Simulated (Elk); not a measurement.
## HfB2: what the settings do to the optical spectrum

How far do the settings move the optical read-outs of HfB2?

Main program and level: Elk 11.2.3 (patched build); DFT, PBE, all-electron APW+lo, Dirac cores, scalar-relativistic bands, independent-particle optical response without local fields.

Most raw output is cut from this account.

### 1. Set-up

The structure is hexagonal, space group P6/mmm (No. 191). Conventional cell: a = 3.140 Å, b = 3.140 Å, c = 3.480 Å, α = 90.00°, β = 90.00°, γ = 120.00°. Nearest to Hf lie 12 B at 2.51 Å. Nearest to B lie 3 B at 1.81 Å and 6 Hf at 2.51 Å. Farther neighbours are not listed.

### 2. Ground state

First the ground state: is it a metal or has it a gap?

This step: DFT, PBE, all-electron APW+lo, Dirac cores, scalar-relativistic bands, ground state (Elk 11.2.3 (patched build)).

File elk.in:

```
tasks
  0
  120

xctype
  20

nempty
  14

lorbcnd
  .true.

rgkmax
  7.0

swidth
  0.0018375

maxscl
  100

epsengy
  1e-05

sppath
  './'

avec
  5.9337400313 0.0000000000 0.0000000000
  -2.9668700157 5.1387696066 0.0000000000
  0.0000000000 0.0000000000 6.5762469137

atoms
  2
  'Hf.in'
  1
  0.0000000000 0.0000000000 0.0000000000   0.000 0.000 0.000
  'B.in'
  2
  0.6666666667 0.3333333333 0.5000000000   0.000 0.000 0.000
  0.3333333333 0.6666666667 0.5000000000   0.000 0.000 0.000

ngridk
  7 7 6

vkloff
  0.2500 0.5000 0.6250
```

Run with:

```sh
OMP_NUM_THREADS=2 elk
```

Wall time 68 s (2 threads of Arm Neoverse V2, shared host); peak memory 0.15 GiB; 2.2 min of CPU time.

Numbers from this step:

| Property | Result |
| --- | --- |
| total energy | -15148 Ha |
| Fermi energy | 12.28 eV |
| DOS at the Fermi level | 0.3407 states/eV/cell |

There are states at the Fermi level within the smearing, so the occupations stay smeared and the carriers get a Drude term.

### 3. Independent particles

With the density converged, the vertical transitions are summed over the zone.

This step: DFT, PBE, all-electron APW+lo, Dirac cores, scalar-relativistic bands, independent-particle optical response without local fields (Elk 11.2.3 (patched build)).

Edit elk.in of step 2 so:

```diff
@@ -1,4 +1,10 @@
 tasks
-  0
-  120
+  121
+
+optcomp
+  1 1
+  3 3
+
+intraband
+  .true.
 
@@ -17,9 +23,7 @@
 swidth
-  0.0018375
+  0.0055124
 
-maxscl
-  100
-
-epsengy
-  1e-05
+wplot
+  400 100 0
+  0.0 0.55124
```

Run with:

```sh
OMP_NUM_THREADS=2 elk
```

Elapsed: 3.8 s, on 2 threads; peak memory 0.04 GiB.

Read-outs, printed or worked out from the files:

```
Drude plasma energy, first axis : 4.091 eV
```

The Im ε has structure finer than the step of the table below, so its rows give means over 0.5 eV, whole bins alone (the curve runs from 0.3 to 15.0 eV). Peaks (eV: height): E ∥ x 1.46: 29.6, 2.44: 23.6; E ∥ z 2.55: 26.2, 4.28: 15.8.

Sum at mesh points, not converged in k. Im ε against photon energy; means over each step:

| photon energy (eV) | E ∥ x | E ∥ z |
| --- | --- | --- |
| 1.0 | 24.9 | 16.3 |
| 1.5 | 26.2 | 13.5 |
| 2.0 | 18.1 | 18.6 |
| 2.5 | 20.7 | 23.2 |
| 3.0 | 15.1 | 16.7 |
| 3.5 | 12.0 | 14.3 |
| 4.0 | 9.66 | 12.7 |
| 4.5 | 8.99 | 12.1 |
| 5.0 | 7.97 | 7.44 |
| 5.5 | 9.02 | 7.37 |
| 6.0 | 8.80 | 6.96 |
| 6.5 | 7.53 | 6.47 |
| 7.0 | 6.69 | 7.57 |
| 7.5 | 7.36 | 8.15 |
| 8.0 | 7.47 | 8.76 |
| 8.5 | 8.73 | 7.57 |
| 9.0 | 8.43 | 8.06 |
| 9.5 | 6.97 | 6.45 |
| 10.0 | 6.94 | 6.52 |
| 10.5 | 5.67 | 6.22 |
| 11.0 | 6.01 | 5.93 |
| 11.5 | 4.40 | 4.04 |
| 12.0 | 3.15 | 2.54 |
| 12.5 | 2.45 | 2.46 |
| 13.0 | 2.35 | 2.17 |
| 13.5 | 2.25 | 1.75 |
| 14.0 | 1.87 | 1.46 |
| 14.5 | 1.86 | 1.46 |

### 4. Broadening, 0.05 eV

In Elk the same width broadens the lines, damps the carriers and smears the Fermi surface, so the Drude weight can move with it.

Edit elk.in of step 3 so:

```diff
@@ -23,3 +23,3 @@
 swidth
-  0.0055124
+  0.0018375
```

Run with:

```sh
OMP_NUM_THREADS=2 elk
```

Run time: 3.8 s. Hardware: 2 threads; peak memory 0.04 GiB.

This step gave:

- Drude plasma energy, first axis: 4.117 eV

The Im ε, E ∥ x has structure finer than the step of the table below, so its rows give means over 0.5 eV, whole bins alone (the curve runs from 0.3 to 15.0 eV). Peaks (eV: height): base run 1.46: 29.6, 2.44: 23.6; broadening, 0.05 eV 0.53: 101, 1.46: 44.0, 2.44: 32.5.

The runs together, line E ∥ x. The Im ε, E ∥ x by photon energy; means over each step:

| photon energy (eV) | base run | broadening, 0.05 eV |
| --- | --- | --- |
| 1.0 | 24.9 | 21.5 |
| 1.5 | 26.2 | 29.9 |
| 2.0 | 18.1 | 16.2 |
| 2.5 | 20.7 | 22.9 |
| 3.0 | 15.1 | 14.5 |
| 3.5 | 12.0 | 12.2 |
| 4.0 | 9.66 | 9.48 |
| 4.5 | 8.99 | 8.90 |
| 5.0 | 7.97 | 7.71 |
| 5.5 | 9.02 | 9.40 |
| 6.0 | 8.80 | 8.95 |
| 6.5 | 7.53 | 7.53 |
| 7.0 | 6.69 | 6.45 |
| 7.5 | 7.36 | 7.48 |
| 8.0 | 7.47 | 7.36 |
| 8.5 | 8.73 | 9.17 |
| 9.0 | 8.43 | 8.69 |
| 9.5 | 6.97 | 6.88 |
| 10.0 | 6.94 | 7.35 |
| 10.5 | 5.67 | 5.33 |
| 11.0 | 6.01 | 6.48 |
| 11.5 | 4.40 | 4.33 |
| 12.0 | 3.15 | 3.08 |
| 12.5 | 2.45 | 2.29 |
| 13.0 | 2.35 | 2.24 |
| 13.5 | 2.25 | 2.29 |
| 14.0 | 1.87 | 1.77 |
| 14.5 | 1.86 | 1.93 |

The Drude plasma energy along the first axis goes from 4.09 to 4.12 eV, at about the same cost with the bands' step included (this step alone took 3.8 s, against 3.8 s).

### 5. Ground state for the next step

The next step needs wave functions with its own mesh, basis or number of states, so the ground state is restarted with them.

This step: DFT, PBE, all-electron APW+lo, Dirac cores, scalar-relativistic bands, ground state (Elk 11.2.3 (patched build)).

Edit elk.in of step 4 so:

```diff
@@ -1,10 +1,4 @@
 tasks
-  121
-
-optcomp
-  1 1
-  3 3
-
-intraband
-  .true.
+  1
+  120
 
@@ -14,3 +8,3 @@
 nempty
-  14
+  24
 
@@ -25,5 +19,7 @@
 
-wplot
-  400 100 0
-  0.0 0.55124
+maxscl
+  100
+
+epsengy
+  1e-05
```

Run with:

```sh
OMP_NUM_THREADS=2 elk
```

The job ended after 24 s (2 threads; peak memory 0.22 GiB; 48 s of CPU time).

### 6. More empty states

How many empty bands does the window need?

This step: DFT, PBE, all-electron APW+lo, Dirac cores, scalar-relativistic bands, independent-particle optical response without local fields (Elk 11.2.3 (patched build)).

Edit elk.in of step 5 so:

```diff
@@ -1,4 +1,10 @@
 tasks
-  1
-  120
+  121
+
+optcomp
+  1 1
+  3 3
+
+intraband
+  .true.
 
@@ -17,9 +23,7 @@
 swidth
-  0.0018375
+  0.0055124
 
-maxscl
-  100
-
-epsengy
-  1e-05
+wplot
+  400 100 0
+  0.0 1.46997
```

Run with:

```sh
OMP_NUM_THREADS=2 elk
```

Wall time 7.4 s (2 threads); peak memory 0.04 GiB; 15 s of CPU time.

This step gave:

| Quantity | Value |
| --- | --- |
| Drude plasma energy, first axis | 4.091 eV |

The runs together, line E ∥ x. Table of Im ε, E ∥ x by photon energy; read off at these points:

| photon energy (eV) | base run | more empty states |
| --- | --- | --- |
| 0.50 | 62.0 | 61.7 |
| 1.00 | 24.6 | 24.6 |
| 1.50 | 28.9 | 28.9 |
| 2.00 | 17.5 | 17.5 |
| 2.44 | 23.6 | 23.0 |
| 2.50 | 23.2 | 23.0 |
| 3.00 | 16.1 | 16.1 |
| 3.50 | 12.9 | 12.8 |
| 4.00 | 9.66 | 9.67 |
| 4.50 | 8.83 | 8.83 |
| 5.00 | 7.91 | 7.91 |
| 5.50 | 9.41 | 9.37 |
| 6.00 | 8.91 | 8.91 |
| 6.50 | 7.48 | 7.49 |
| 7.00 | 6.66 | 6.66 |
| 7.50 | 7.60 | 7.60 |
| 8.00 | 7.07 | 7.10 |
| 8.50 | 8.46 | 8.49 |
| 8.66 | 9.03 | 8.96 |
| 9.00 | 8.41 | 8.41 |
| 9.50 | 6.74 | 6.76 |
| 10.00 | 7.39 | 7.36 |
| 10.50 | 5.47 | 5.47 |
| 11.00 | 6.20 | 6.19 |
| 11.50 | 4.41 | 4.41 |
| 12.00 | 3.10 | 3.10 |
| 12.50 | 2.46 | 2.46 |
| 13.00 | 2.37 | 2.37 |
| 13.50 | 2.21 | 2.21 |
| 14.00 | 1.85 | 1.85 |
| 14.50 | 1.87 | 1.87 |

The Drude plasma energy along the first axis stays at 4.09 eV, in 44 % of the base run's time with the bands' step included (this step alone took 7.4 s, against 3.8 s). Some of the saving comes from restarting its ground state from the converged density.

### 7. Cost and result

Times include the step that made the bands; memory is that of the last step alone.

Times are for 2 threads of Arm Neoverse V2, shared host. Results by setting:

| no. | run | Drude plasma energy, first axis (eV) | time | memory (GiB) |
| --- | --- | --- | --- | --- |
| 1 | independent particles | 4.091 | 72 s | 0.04 |
| 2 | broadening, 0.05 eV | 4.117 | 72 s | 0.04 |
| 3 | more empty states | 4.091 | 32 s | 0.04 |

### 8. Results

```yaml
drude_plasma_energy_first_axis: 4.09 eV
```

In words: The Drude plasma energy along the first axis changes by under 1 % in “broadening, 0.05 eV” and “more empty states”. Along x the bare Drude plasma energy is 4.1 eV; Re ε first rises through zero at 0.89 eV, far lower, because interband transitions screen the carriers. Im ε is 26 there, so the loss peak at that energy is weak. The carriers' damping of 0.15 eV is typed, not computed; at 0.8 eV the carriers give 17 % of Im ε along the first axis; the rest comes from the sum over bands, which at low energy also holds close bands and the noise of the mesh. Spin-orbit coupling is left out although heavy atoms are present. In the base run the sum runs over mesh points 0.33 Å⁻¹ apart with no interpolation, so peaks are partly noise of the mesh, and the Drude plasma energy, a sum over the Fermi surface, isn't converged. Besides steps told in other documents, this task had 2 runs with a known fault of program or setting; those not told in a step above aren't shown.

[Machine, clock and banner lines and Python warnings are left out of the logs.]

[Logs are printed without paths, hosts, clocks, repeated set-up lines and the standing remarks that a program may print on its own settings, such as how far it seeks lower states.]

[Hosts, paths, dates, database ids (printed as entryN), source tags and the programs' standing remarks are cut or masked in the printed files.]
